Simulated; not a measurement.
**AlP (F-43m): modes against biaxial strain in the (001) plane**

Wanted: the shifts of the zone-centre modes of AlP (F-43m) with strain.

Main program and level: unnamed code; DFT LDA, scalar-relativistic, plane waves, PAW; PAW set soft_1.

Report form: the programs' logs are mostly left out.

The database entry behind the starting cell differs from later determinations by our own check (0.1 to 0.3 % short, probably kX units), so it need not match the best structure at ambient conditions.

## 1. Set-up

Symmetry: F-43m, No. 216, cubic system. Conventional cell: a = 5.451 Å, b = 5.451 Å, c = 5.451 Å, α = 90.00°, β = 90.00°, γ = 90.00°. Nearest to Al lie 4 P at 2.36 Å. P has 4 Al at 2.36 Å nearest. Farther neighbours are not listed.

## 2. Bringing the structure to rest

Harmonic phonons are second derivatives at a point where the forces vanish, and they are wanted at zero stress, so atoms and cell are relaxed first.

Contents of input.yaml:

```yaml
crystal:
  lattice:
    - [0.0, 2.7255, 2.7255]
    - [2.7255, 0.0, 2.7255]
    - [2.7255, 2.7255, 0.0]
  atoms:
    - { symbol: Al, position: [0.0, 0.0, 0.0] }
    - { symbol: P, position: [0.75, 0.75, 0.75] }
kpoints:
  mp_grid: { grid: [8, 8, 8] }
hamiltonian:
  xc: lda
  pseudopotentials: { kind: paw, paw: { folder: soft_1 }, xc_functional: pbe }
scf:
  occupations: { method: gaussian, width: 0.02 }
output:
  forces: true
  stress: true
  eigenvalues: true
relax:
  adjacent_minimum: "off"
  f_tol: 0.005
  max_steps: 80
  cell: { stress_tol: 0.05 }
```

Command:

```sh
dft run input.yaml --threads 4 --pin off --max-ram 10240MiB --backend cpu --events-out ev --progress --plain --runs-dir out
```

Run time: 1.4 s. Hardware: 4 threads of Intel Xeon Platinum 8488C (Sapphire Rapids), shared host; peak memory 0.37 GiB; 4.6 s of CPU time.

Step by step:

```
step  energy less that of the first step (eV)  largest force component (eV/Å)  pressure (GPa)  volume (Å³)
   1                                   0.0000                          0.0000           -0.83        40.49
   2                                  -0.0010                          0.0000           -0.22        40.21
   3                                  -0.0010                          0.0000            0.00        40.11
  4*                                  -0.0010                          0.0000            0.00        40.11
```

Relaxation steps marked * repeat the geometry before them on a plane-wave basis chosen anew for their cell, so energy and pressure can jump there.

Forces are held to the 24 operations that the run works with; a distortion that breaks them can't arise in this run.

```csv
"conventional cell, symmetrised",before,after,change
a (Å),5.451,5.434,-0.3 %
b (Å),5.451,5.434,-0.3 %
c (Å),5.451,5.434,-0.3 %
volume (Å³/atom),20.25,20.06,-0.9 %
```

The relaxed structure:

```
Al P
1.0
     0.00000    2.71695    2.71695
     2.71695    0.00000    2.71695
     2.71695    2.71695    0.00000
Al P
1 1
Cartesian
  0.0000 0.0000 0.0000
  4.0754 4.0754 4.0754
```

Numbers from this step:

```yaml
pressure: 0.001417 GPa
gap_on_the_k_mesh: 1.419 eV
volume_per_atom: 20.06 Å³
```

In this step the volume went from 20.25 to 20.06 Å³/atom.

## 3. Tight relaxation

A first tight relaxation and response on 8×8×8 k points, not shown, drew a warning on the mesh, so the tight relaxation is repeated on 12×12×12 points.

input.yaml, the sections that differ from step 2:

```yaml
crystal:
  lattice:
    - [0.0, 2.7169490114, 2.7169490114]
    - [2.7169490114, 0.0, 2.7169490114]
    - [2.7169490114, 2.7169490114, 0.0]
  atoms:
    - { symbol: Al, position: [0.0, 0.0, 0.0] }
    - { symbol: P, position: [0.75, 0.75, 0.75] }
kpoints:
  mp_grid: { grid: [12, 12, 12] }
scf:
  occupations: { method: fixed }
relax:
  adjacent_minimum: "off"
  f_tol: 0.001
  max_steps: 60
  cell: { stress_tol: 0.01 }
# hamiltonian, output: as in step 2
```

It took 1.3 s on 4 threads; peak memory 0.38 GiB.

Little changed from the start: no atom moved by 0.005 Å and no cell edge by 0.1 %.

Numbers from this step:

```yaml
pressure: -0.003553 GPa
```

The forces vanish by symmetry and the pressure is -0.004 GPa, within the tolerances set. The cell now holds 20.06 Å³/atom.

## 4. Zone-centre response at rest

The modes at rest are the reference of the series, and the response to a field gives the dielectric tensor and the Born charges.

input.yaml, as its differences from that of step 3:

```diff
@@ -16,9 +16,6 @@
 output:
-  forces: true
-  stress: true
   eigenvalues: true
-relax:
-  adjacent_minimum: "off"
-  f_tol: 0.001
-  max_steps: 60
-  cell: { stress_tol: 0.01 }
+phonons:
+  method: dfpt
+  dielectric: true
+  rigid_motions: translations
```

Run time: 11 s. Hardware: 4 threads; peak memory 0.63 GiB.

Numbers from this step:

* sum-rule residual before enforcement: 2.61e-5 eV/Å²
* miss of the charge sum rule: 3.84e-4 e
* estimated error of the dielectric tensor: 0.02329
* estimated error of the Born charges: 0.007389 e
* point group: -43m
* highest optical mode at the zone centre (no LO-TO term): 440.1 cm⁻¹
* lowest optical zone-centre mode: 440.1 cm⁻¹
* mean high-frequency dielectric constant: 8.332
* largest Born charge (third of the trace): 2.217 e
* mean static dielectric constant: 10.49
* top of the zone-centre spectrum with the field: 493.9 cm⁻¹

Without the LO-TO term. Patterns of degenerate modes are one choice out of their space. Modes at Γ, with each element's share of the kinetic energy:

```csv
mode,frequency (cm⁻¹),symmetry,Al %,P %
1,0.0,acoustic,47,53
2,0.0,acoustic,47,53
3,0.0,acoustic,47,53
4,440.1,T2,53,47
5,440.1,T2,53,47
6,440.1,T2,53,47
```

Displacements in mode 4 (440.1 cm⁻¹), the largest set to 1:
```
Al1  1.00  0.00  0.00
P2  -0.87  0.00  0.00
```

Optical modes at the zone centre, without and with the macroscopic field of the longitudinal modes; each column is sorted by frequency, so a row need not hold one and the same mode. Modes with and without the field, by row:

| rank among optical modes | no field (cm⁻¹) | q along (1, 0, 0) (cm⁻¹) |
| --- | --- | --- |
| 1 | 440.1 | 440.1 |
| 2 | 440.1 | 440.1 |
| 3 | 440.1 | 493.9 |

Born charge (rows field, columns displacement) (e), principal values of the symmetric part by kind of site:

| atom | atoms with these values | low | middle | high | mean |
| --- | --- | --- | --- | --- | --- |
| Al1 | 1 | 2.22 | 2.22 | 2.22 | 2.22 |
| P2 | 1 | -2.22 | -2.22 | -2.22 | -2.22 |

In full for P2:

```
-2.22  0.00  0.00
 0.00 -2.22  0.00
 0.00  0.00 -2.22
```

High-frequency dielectric tensor:

```
8.33 0.00 0.00
0.00 8.33 0.00
0.00 0.00 8.33
```

Static dielectric tensor (ions relaxed, fixed cell):

```
10.49  0.00  0.00
 0.00 10.49  0.00
 0.00  0.00 10.49
```

Transverse modes. Lines of the infrared spectrum (strongest = 100):

```
position (cm⁻¹)  label  relative intensity
            440     T2                 100
```

Before it was imposed, the acoustic sum rule was missed by 2.6e-5 eV/Å² and the charge sum rule by 3.8e-4 e. Small misses are needed for a sound result but don't prove that mesh and cutoff are converged. The lowest optical mode is real, 440 cm⁻¹.

## 5. Relaxation of a member: biaxial strain of +4 % in the (001) plane

The cell takes a biaxial strain of +4 % in the (001) plane. The strained lengths are held, while the rest of the cell and the atoms relax.

input.yaml, the sections that differ from step 4:

```yaml
crystal:
  lattice:
    - [0.0, 2.8256269718, 2.6286530531]
    - [2.8256269718, 0.0, 2.6286530531]
    - [2.8256269718, 2.8256269718, 0.0]
  atoms:
    - { symbol: Al, position: [0.0, 0.0, 0.0] }
    - { symbol: P, position: [0.75, 0.75, 0.75] }
  conventional_axes: [[-1, 1, 1], [1, -1, 1], [1, 1, -1]]
scf:
  occupations: { method: gaussian, width: 0.02 }
output:
  forces: true
  stress: true
  eigenvalues: true
relax:
  adjacent_minimum: "off"
  f_tol: 0.001
  max_steps: 60
  cell: { stress_tol: 0.01, fix: [a, b, gamma] }
# kpoints, hamiltonian: as in step 4
# phonons: removed
```

Elapsed: 6.7 s, on 4 threads; peak memory 0.47 GiB; 24 s of CPU time.

The steps of the relaxation:

```
step  energy less that of the first step (eV)  largest force component (eV/Å)  pressure (GPa)  volume (Å³)
   1                                   0.0000                          0.0000           -3.89        41.98
   2                                  -0.0017                          0.0000           -3.30        41.62
   3                                  -0.0019                          0.0000           -3.06        41.48
  4*                                  -0.0018                          0.0000           -3.06        41.48
```

Relaxation steps marked * repeat the geometry before them on a plane-wave basis chosen anew for their cell, so energy and pressure can jump there.

The run keeps the 8 symmetry operations that it works with, so distortions that break them were not tested.

| conventional cell, symmetrised | before | after | change |
| --- | --- | --- | --- |
| a (Å) | 3.996 | 3.996 | -0.0 % |
| b (Å) | 3.996 | 3.996 | -0.0 % |
| c (Å) | 5.257 | 5.195 | -1.2 % |
| volume (Å³/atom) | 20.99 | 20.74 | -1.2 % |

Final coordinates:

```xyz
2
Lattice="0.0000 2.8256 2.5974 2.8256 0.0000 2.5974 2.8256 2.8256 0.0000" Properties=species:S:1:pos:R:3 pbc="T T T"
Al    0.0000    0.0000    0.0000
P     4.2384    4.2384    3.8962
```

Numbers from this step:

| Quantity | Value |
| --- | --- |
| pressure | -3.060 GPa |
| gap on the k-mesh | 0.9974 eV |
| volume per atom | 20.74 Å³ |

The forces vanish by symmetry.

The cell shrank by 1.2 % in volume.

## 6. Zone-centre modes of the member: biaxial strain of +4 % in the (001) plane

The zone-centre modes follow for biaxial strain of +4 % in the (001) plane, with the response to a field.

input.yaml, the sections that differ from step 5:

```yaml
crystal:
  lattice:
    - [0.0, 2.8256269718, 2.5974341139]
    - [2.8256269718, 0.0, 2.5974341139]
    - [2.8256269718, 2.8256269718, 0.0]
  atoms:
    - { symbol: Al, position: [0.0, 0.0, 0.0] }
    - { symbol: P, position: [0.75, 0.75, 0.75] }
scf:
  occupations: { method: fixed }
output:
  eigenvalues: true
phonons:
  method: dfpt
  dielectric: true
  rigid_motions: translations
# kpoints, hamiltonian: as in step 5
# relax: removed
```

Elapsed: 37 s, on 4 threads; peak memory 1.2 GiB.

This step gave:

| Property | Result |
| --- | --- |
| sum-rule residual before enforcement | 1.27e-4 eV/Å² |
| miss of the charge sum rule | 4.76e-4 e |
| estimated error of the dielectric tensor | 0.02446 |
| estimated error of the Born charges | 0.007858 e |
| point group | -42m |
| highest optical mode at the zone centre (no LO-TO term) | 421.5 cm⁻¹ |
| lowest optical zone-centre mode | 411.6 cm⁻¹ |
| mean high-frequency dielectric constant | 8.532 |
| largest Born charge (third of the trace) | 2.262 e |
| mean static dielectric constant | 10.94 |
| top of the zone-centre spectrum with the field | 480.5 cm⁻¹ |

Without the LO-TO term. Patterns of degenerate modes are one choice out of their space. Modes at Γ, with each element's share of the kinetic energy:

```
mode  frequency (cm⁻¹)  symmetry  Al %  P %
   1               0.0  acoustic    47   53
   2               0.0  acoustic    47   53
   3               0.0  acoustic    47   53
   4             411.6        B2    53   47
   5             421.5         E    53   47
   6             421.5         E    53   47
```

Transverse modes. Infrared lines, with heights relative to the strongest:

| position (cm⁻¹) | label | relative intensity |
| --- | --- | --- |
| 412 | B2 | 38 |
| 422 | E | 100 |

Without the LO-TO term the lowest optical mode is real, 412 cm⁻¹, and the highest lies at 421.5 cm⁻¹.

For the highest optical mode at the zone centre (no LO-TO term), step 4 gave 440 cm⁻¹; this run, with strain 4 %, gives 422 cm⁻¹ (-4 %).

## 7. Relaxation of a member: biaxial strain of -4 % in the (001) plane

The cell takes a biaxial strain of -4 % in the (001) plane. The strained lengths are held, while the rest of the cell and the atoms relax.

input.yaml, the sections that differ from step 6:

```yaml
crystal:
  lattice:
    - [0.0, 2.608271051, 2.7983922978]
    - [2.608271051, 0.0, 2.7983922978]
    - [2.608271051, 2.608271051, 0.0]
  atoms:
    - { symbol: Al, position: [0.0, 0.0, 0.0] }
    - { symbol: P, position: [0.75, 0.75, 0.75] }
  conventional_axes: [[-1, 1, 1], [1, -1, 1], [1, 1, -1]]
scf:
  occupations: { method: gaussian, width: 0.02 }
output:
  forces: true
  stress: true
  eigenvalues: true
relax:
  adjacent_minimum: "off"
  f_tol: 0.001
  max_steps: 60
  cell: { stress_tol: 0.01, fix: [a, b, gamma] }
# kpoints, hamiltonian: as in step 6
# phonons: removed
```

Wall time 5.5 s (4 threads); peak memory 0.46 GiB; 21 s of CPU time.

The steps of the relaxation:

```
step  energy less that of the first step (eV)  largest force component (eV/Å)  pressure (GPa)  volume (Å³)
   1                                   0.0000                          0.0000            4.99        38.08
   2                                  -0.0017                          0.0000            4.16        38.35
   3                                  -0.0018                          0.0000            3.93        38.43
  4*                                  -0.0018                          0.0000            3.93        38.43
```

Relaxation steps marked * repeat the geometry before them on a plane-wave basis chosen anew for their cell, so energy and pressure can jump there.

The run keeps the 8 symmetry operations that it works with, so distortions that break them were not tested.

| conventional cell, symmetrised | before | after | change |
| --- | --- | --- | --- |
| a (Å) | 3.689 | 3.689 | +0.0 % |
| b (Å) | 3.689 | 3.689 | +0.0 % |
| c (Å) | 5.597 | 5.649 | +0.9 % |
| volume (Å³/atom) | 19.04 | 19.21 | +0.9 % |

Final coordinates:

```cif
data_structure
_symmetry_space_group_name_H-M 'P 1'
_symmetry_Int_Tables_number 1
_cell_length_a 3.8445
_cell_length_b 3.8445
_cell_length_c 3.6887
_cell_angle_alpha 61.333
_cell_angle_beta 61.333
_cell_angle_gamma 57.335
_cell_volume 38.43
loop_
_atom_site_label
_atom_site_type_symbol
_atom_site_fract_x
_atom_site_fract_y
_atom_site_fract_z
_atom_site_occupancy
Al1 Al 0.00000 0.00000 0.00000 1
P2 P 0.75000 0.75000 0.75000 1
```

Numbers from this step:

| Quantity | Value |
| --- | --- |
| pressure | 3.933 GPa |
| gap on the k-mesh | 1.050 eV |
| volume per atom | 19.21 Å³ |

The forces vanish by symmetry.

The cell grew by 0.9 % in volume.

[end of part 1 of 2]

[Logs are printed without paths, hosts, clocks, repeated set-up lines and the standing remarks that a program may print on its own settings, such as how far it seeks lower states.]

[Hosts, paths, dates, database ids (printed as entryN), source tags and the programs' standing remarks are cut or masked in the printed files.]
